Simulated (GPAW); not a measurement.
# A resonance of the K K edge of KTaO3 (Pm-3m) against bond length

The cell was scaled uniformly, with the atoms at fixed fractional places, and the K K spectrum of atom 2 (12 O at 2.82 Å (cuboctahedral, site symmetry m-3m) at V × 1) was computed each time (GPAW, revPBE, full core hole (charged cell), 10-atom cell with 5.6 Å between holes, 6×6×6 k points, dipole transitions, Gaussian full width 0.9 eV up to 4 eV, rising linearly to 3.5 eV at 25 eV, without spin-orbit coupling). One of the maxima over 12 eV that can be followed through the series is drawn at random; its energy counts from each run's own zero, the lowest empty level, and is refined by a parabola through three grid points.

| volume | nearest distance R (Å) | maximum (eV) |
| --- | --- | --- |
| V × 0.94 | 2.763 | 27.21 |
| V × 0.97 | 2.792 | ? |
| V × 1 | 2.820 | 26.27 |
| V × 1.03 | 2.848 | 25.84 |
| V × 1.06 | 2.875 | 25.44 |

**Question.** A scattering resonance should follow E = a + b/R². Fit this to the given rows and predict the maximum at V × 0.97.

With x = 1/R²: 0.13099, 0.12575, 0.12329 and 0.12098 Å⁻², mean 0.12525; the mean of E is 26.190 eV. Σ(x − x̄)(E − Ē) = 0.009783 and Σ(x − x̄)² = 5.527e-05, so b = 177.0 eV Å² and a = 26.190 − 177.0 × 0.12525 = 4.02 eV. The line passes the given rows within 0.01 eV. At R = 2.792 Å, x = 0.12828 and E = 26.73 eV. The run gives 26.72 eV: the interpolation misses by +0.01 eV, against a total move of 1.77 eV over the series. The offset a shouldn't be read as the rule's energy origin: the zero itself moves with volume. Over so small a range of R any smooth trend fits this form. The holes are only 5.6 Å apart, so the shape is probably not converged with cell size; no larger cell was run here. The mesh is coarse (0.26 Å⁻¹ between points), so small maxima may be mesh ripples.

Wall times in the study that this comes from, which may hold more runs than are used here (GPAW, revPBE, KTaO3, cutoff 500 eV), all on 4 MPI ranks of Arm Neoverse V1, shared host:

| run | atoms | k-mesh | spectrum's k-mesh | empty bands | core hole | wall time |
| --- | --- | --- | --- | --- | --- | --- |
| SCF | 5 | 6×6×6 | – | – | – | 7.6 s |
| core-level spectrum | 10 | 4×4×4 | 6×6×6 | 89 | FCH | 43 s |
| core-level spectrum | 10 | 4×4×4 | 6×6×6 | 84 | FCH | 40 s |
| core-level spectrum | 10 | 4×4×4 | 6×6×6 | 86 | FCH | 41 s |
| core-level spectrum | 10 | 4×4×4 | 6×6×6 | 91 | FCH | 45 s |
| core-level spectrum | 10 | 4×4×4 | 6×6×6 | 93 | FCH | 48 s |

[Hosts, paths, dates, database ids (printed as entryN), source tags and the programs' standing remarks are cut or masked in the printed files.]

[Lists of maxima count a maximum above −3 eV only where it reaches 4 % of the highest in the window and stands out from its surroundings by 2 % of it (1.5 % where it reaches 55 %); shoulders and weaker maxima are passed over, and of the rest the first, up to two pre-edge ones and the few strongest are named.]
